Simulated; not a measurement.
# The hydrogen on a lattice site H_F in NaAsF6 (R-3) at charge +1, part 2 of 2

How does the lattice of NaAsF6 (R-3) respond to H_F at charge +1, and which states lie at the filling edge? The model is a cell of 64 host atoms with 1 F taken out and 1 H put in.

Plane-wave PAW DFT, PBEsol; relaxation and single points of a defect supercell at fixed charge in a uniform background.

So far. Step 2 (Relaxation, PBEsol): Among the atoms that came to bonding distance: H12–F30 0.99 Å (from 2.48).

### Step 3. Single point on the relaxed structure

Level of this step: plane-wave PAW DFT, PBEsol; single point of a charged defect supercell on the structure relaxed with PBEsol.

Defect states can disperse in a cell of this size, so the energy is taken again at a 2×2×2 shifted mesh, on the relaxed structure. This run also reports how far each state near the gap is spread, and the spin density at the nuclei.

The sampling is now a 2×2×2 shifted mesh.

File qp1_M1.point/input.yaml:

```yaml
crystal:
  checkpoint: "../qp1_M1.relax_smeared.run"
  host: checkpoint
total_charge: 1
basis:
  ecutwfc: 420
  xc_grid: 2
hamiltonian:
  xc: pbesol
kpoints:
  mp_grid: { grid: [2, 2, 2], shift: [0.5, 0.5, 0.5] }
magnetization:
  spin_polarized: true
  initial_magnetization: 1
  spin_locking: { lock_magnetization: hard }
scf:
  occupations: { method: fermi_dirac, width: 0.01 }
  max_iter: 80
output:
  forces: true
  eigenvalues: true
  charged_corrections:
    epsilon: 1.84
    static_epsilon: [3.75, 3.75, 3.97]
    defect_position: [0.447889, 0.340623, 0.604626]
  eigenstates: { localisation: true }
  populations: true
  efg: {}
checkpoint:
  read: "../qp1_M1.relax_smeared.run"
  write: "../qp1_M1.point.run"
  compress: false
  write_wavefunctions: false
  write_every: 100000
```

The run is started by

```console
dft run input.yaml --threads 4 --pin off --max-ram 7536MiB --backend cpu --events-out ev --progress --plain --runs-dir out
```

Numbers of over 12 decimals in the logs are rounded to 6 here.

Output:

```text
[...]
crystal.checkpoint: the structure is that of <dir>, a `relax` run, at its step 46: its result, under pbesol at a charge of 1 e; 64 atoms read, 0 with a starting moment; crystal.structure_sha256 for this input is
[...]
Crystal: 64 atoms, lattice volume = 948.449 Å³
Basis set: ecut = 420 eV, 18487 PW (Γ), exchange–correlation on 160×160×160 points (8 copies of the dense FFT grid, shifted against one another)
Bands: 325, of which v1, the nominal top of the filled ones, is band 261 counted from 1 (260 counted from 0)
Symmetry: 1 space group operations
[...]
k-points: 4 of 8 (time reversal used)
[...]
Stability of the state it starts from, as read at its close in the collinear treatment: not read negative (Ritz values of 1 − χ₀K, real part plus size of imaginary part, from 1.1 to 1.1, by its mixing steps under no symmetry); [...]
Starting moments: Σ|m| = 1 μB on 64 of 64 sites; this step starts from the density that it was given
[...]
iter 1 solved again at ethr=4.50e-8 eV; its pass at ethr=3.10e-3 eV (dr2=2.35e-4 eV) is discarded
[...]
SCF iter   5: F=-87968.804594 eV  HF=-87968.804594 eV  |F-HF|=7.89e-9  |Δ(HF+E_count)|=   2.55e-9  Δρ=1.06e-6 (↑9.61e-7 ↓1.06e-6)  dr2=3.30e-8  dr2_m=3.69e-10  M=1.000 μB ∫|m|=1.085 μB  ethr=1.92e-11  ⟨swp⟩=3.2  Hψ=6840  notcnv=0
SCF 1 converged in 5 iterations: F = -87968.804594 eV  dr2 = 3.30e-8
[...]
SCF converged after 5 iterations
Magnetization: 1.0000 μB (261.0000 up, 260.0000 down)
Absolute magnetization: 1.0658 μB (∫|ρ↑−ρ↓|, with the PAW one-centre terms)
[...]
Per-site moments (μB) at R_I (Å): [(1.524157647303478e-6, 0.943632), (1.3253935904278968e-6, 0.720006), (2.6072971986843192e-5, 0.720474), [... 61 left out ...]
Free energy (F): -87968.804594 eV
[...]
Internal energy: -87968.804594 eV  (E = F + TS)
E sigma→0 (E₀):  -87968.804594 eV
Fermi energy:    1.166960 (↑ 2.635992, ↓ 0.333869) eV
[...]
--- Forces (eV/Å), atoms counted from 1 ---
  atom   1  Na     0.00125270    -0.00014921    -0.00146972
  atom   2  As    -0.00050683     0.00098602    -0.00292109
  [... 6 atoms left out ...]
  atom   9  Na    -0.00044021     0.00085359     0.00045080
  [... 2 atoms left out ...]
  atom  12  H      0.00201857     0.00386539    -0.00259255
  atom  13  F      0.00645067    -0.00267636     0.00408810
  atom  14  F      0.00060161     0.00142578     0.00112418
  [... 6 atoms left out ...]
  atom  21  F     -0.00250882     0.00015037    -0.00099040
  [... 8 atoms left out ...]
  atom  30  F      0.00196331    -0.00443548     0.00297559
  [... 4 atoms left out ...]
  atom  35  F      0.00060175     0.00401724    -0.00246974
  [... 11 atoms left out ...]
  atom  47  F      0.00294695     0.00058087     0.00571821
  atom  48  F      0.00501429    -0.00085906     0.00754755
  [... 9 atoms left out ...]
  atom  58  As    -0.00738231    -0.00008403    -0.00103244
  [... 6 atoms left out ...]
  max |Σ_I F_I| component: 2.68e-5 eV/Å
--- PAW observables at the nuclei: V_zz in 10²¹ V/m², potentials from the cell's mean, atoms counted from 1 ---
  [... 16 lines on atoms farther from the defect left out ...]
  atom   9  Na V_zz =    +0.542981   η = 0.3366   by run symmetry: allowed
            electrostatic potential = -974.705192 V   contact ρ = 5875.327090 e/Å³   contact ρ_s (e/Å³): all electrons +0.000565, valence +0.000550
  [... 4 lines on atoms farther from the defect left out ...]
  atom  12  H  V_zz =    +2.594504   η = 0.0319   by run symmetry: allowed
[...]
atom  13  F  V_zz =   +20.327674   η = 0.0499   by run symmetry: allowed
[...]
atom  14  F  V_zz =   +19.728890   η = 0.0197   by run symmetry: allowed
[...]
atom  21  F  V_zz =   +18.278304   η = 0.0557   by run symmetry: allowed
[...]
atom  30  F  V_zz =   +18.114698   η = 0.4845   by run symmetry: allowed
[...]
atom  35  F  V_zz =   +18.271217   η = 0.2107   by run symmetry: allowed
[...]
atom  47  F  V_zz =   +17.215978   η = 0.3343   by run symmetry: allowed
[...]
atom  48  F  V_zz =   +18.149798   η = 0.0542   by run symmetry: allowed
[...]
atom  58  As V_zz =    +7.633504   η = 0.7671   by run symmetry: allowed
[...]
--- Charged-cell corrections in eV (Makov–Payne, q = +1.000 e, ε = 1.840 of the electrons, [3.750, 3.750, 3.970] with the ions) ---
[...]
E_corr1          = +1.149344  (monopole, q²α_M/2εL)
  F Makov-Payne    = n/a  (the rows are of the electrons' constant alone; dft place-levels tells what screens the charge)
[...]
--- Band table (eV; the first three rows and the last of 8) ---
[...]
[... further k-points left out ...]
--- Löwdin populations: 64 sites ---
  site symbol       q [e]    m [muB]
     0     Na      8.1959     0.0000
     1     As     12.7570     0.0000
  [... 6 atoms left out ...]
     8     Na      8.1848     0.0013
  [... 2 atoms left out ...]
    11      H      0.5311     0.0007
    12      F      7.4512     0.0001
    13      F      7.4643     0.0001
  [... 6 atoms left out ...]
    20      F      7.4117     0.1761
  [... 8 atoms left out ...]
    29      F      7.3888     0.0641
  [... 4 atoms left out ...]
    34      F      7.3990     0.0760
  [... 11 atoms left out ...]
    46      F      7.4417     0.0005
    47      F      7.4130     0.1767
  [... 9 atoms left out ...]
    57     As     13.1757     0.4468
  [... 6 atoms left out ...]
  spilling = 0.004720 (of n_electrons = 521.000000)
```

It took 4 min on 4 threads of Arm Neoverse V1, shared host; peak memory 5.8 GiB.

The column dr2 measures how far the density is from self-consistency, as an energy; F and HF (Harris–Foulkes) agree once it is small.

Under PBEsol at a 2×2×2 shifted mesh the largest force component on this structure is 0.01 eV/Å.

From eigenstates.tsv, first k-point; energies on the run's zero. The participation number counts the atoms that a state is spread over, of 64; bands count from 0.

```csv
spin,band,energy (eV),occupation,participation,largest share on,share
down,254,-1.000,1.00,15.5,F31,0.12
down,255,-0.996,1.00,16.5,F64,0.11
down,256,-0.988,1.00,14.6,F19,0.12
down,257,-0.985,1.00,14.3,F63,0.12
down,258,-0.974,1.00,9.7,F4,0.17
down,259,-0.956,1.00,7.7,F60,0.18
down,260,1.616,0.00,4.5,As58,0.36
down,261,4.551,0.00,20.3,As34,0.16
down,262,4.936,0.00,22.5,As34,0.14
down,263,5.239,0.00,14.4,As2,0.19
down,264,5.277,0.00,25.8,As18,0.11
up,255,-0.996,1.00,16.8,F64,0.10
up,256,-0.989,1.00,14.2,F19,0.12
up,257,-0.985,1.00,13.9,F63,0.13
up,258,-0.975,1.00,9.7,F4,0.17
up,259,-0.957,1.00,7.8,F60,0.18
up,260,0.707,1.00,4.5,As58,0.36
up,261,4.545,0.00,20.6,As34,0.15
up,262,4.934,0.00,22.4,As34,0.14
up,263,5.237,0.00,14.2,As2,0.19
up,264,5.275,0.00,25.6,As18,0.11
up,265,5.341,0.00,23.8,As10,0.09
```

Under PBEsol at the first k-point of a 2×2×2 shifted mesh, the highest filled state is spin up, spread over 5 of 64 atoms, and the lowest empty one, 0.91 eV above it, is spin down, spread over 5 of 64 atoms.

Löwdin populations of the atoms near the centre, and their excess over far atoms of the same element, which can also hold differences between inequivalent host sites (the log counts sites from 0):

| atom | distance from the centre (Å) | electrons | excess |
| --- | --- | --- | --- |
| As58 | 1.70 | 13.176 | 0.430 |
| F30 | 2.07 | 7.389 | -0.065 |
| F21 | 2.16 | 7.412 | -0.042 |
| H12 | 2.23 | 0.531 | - |
| F48 | 2.59 | 7.413 | -0.041 |
| Na9 | 2.76 | 8.185 | -0.008 |
| F35 | 2.81 | 7.399 | -0.055 |
| F47 | 3.02 | 7.442 | -0.013 |

The largest moments in the atoms' spheres: F48 0.17, F21 0.17, As58 0.12, F35 0.08, F30 0.04, F55 0.03 μB.

Isotropic hyperfine couplings from the contact spin densities (Fermi contact term with core polarisation, no dipolar part), the largest:

| atom | isotope | distance from the centre (Å) | contact spin density (e/Å³) | A (MHz) |
| --- | --- | --- | --- | --- |
| As58 | 75As | 1.70 | 43.0 | 4895.7 |
| F21 | 19F | 2.16 | 0.701 | 437.2 |
| F48 | 19F | 2.59 | 0.633 | 394.6 |
| F30 | 19F | 2.07 | 0.500 | 311.7 |
| F35 | 19F | 2.81 | 0.313 | 195.0 |
| F55 | 19F | 3.31 | 0.156 | 97.5 |
| Na17 | 23Na | 4.53 | 0.0178 | 3.1 |
| H12 | 1H | 2.23 | -0.00413 | -2.7 |
| F44 | 19F | 5.59 | 0.00391 | 2.4 |
| Na41 | 23Na | 4.26 | 0.0119 | 2.1 |

### Step 4. Summary of results

* charge: +1
* total moment: 1.00 μB, locked in the input
* energy gained in the first finished relaxation of this state as set up: 4.20 eV, from the randomly displaced start
* largest displacement from the ideal sites: 2.23 Å
* neighbours of H12: F 0.99, F 1.48, F 2.71, F 2.72, As 2.81, F 2.82 Å
* move of H12 off its site: 2.23 Å
* highest filled state at the first k-point: spin up, spread over 5 of 64 atoms
* lowest empty state at the first k-point: 0.91 eV above it, spin down, spread over 5 of 64 atoms
* largest moment in an atom's sphere: 0.17 μB on F48; 1 other comes within a tenth of that
* largest contact hyperfine coupling: 4896 MHz (75As, As58)

What this shows: At charge +1 the cell relaxes by 4.20 eV from its start (a figure that depends in part on that start) in its first finished relaxation; after the last one (PBEsol) atoms stand up to 2.23 Å from the ideal sites; at the first k-point the highest filled state is spread over 5 of 64 atoms and the lowest empty one lies 0.91 eV above it. The energy fell by 4.203 eV from the randomly displaced start; against the sites as typed, H12 ends farthest off, by 2.23 Å, once the mean shift is taken out. H12 ends 2.23 Å from where it was put, so the defect's name tells the start alone. Atoms in the farther half of the cell moved by 0.12 Å (median): the host may distort by itself, the coarse k-points may move its atoms, or the cell is too small for the defect's strain, so these moves and energies may not be those of an isolated defect. Fixed occupations did not converge here, and a width of 0.01 eV did. What this leaves open: PBEsol makes the gap too small and tends to spread out bound carriers.

[Logs are printed without paths, hosts, clocks, repeated set-up lines and the standing remarks that a program may print on its own settings, such as how far it seeks lower states.]

[Hosts, paths, dates, database ids (printed as entryN), source tags and the programs' standing remarks are cut or masked in the printed files.]

[A defect's name tells the site on which it was built; relaxed atoms can leave that site.]

[For some hosts the program warned that the k-mesh of the response run may be too coarse for force constants and the static dielectric constant; such warnings are not shown here.]
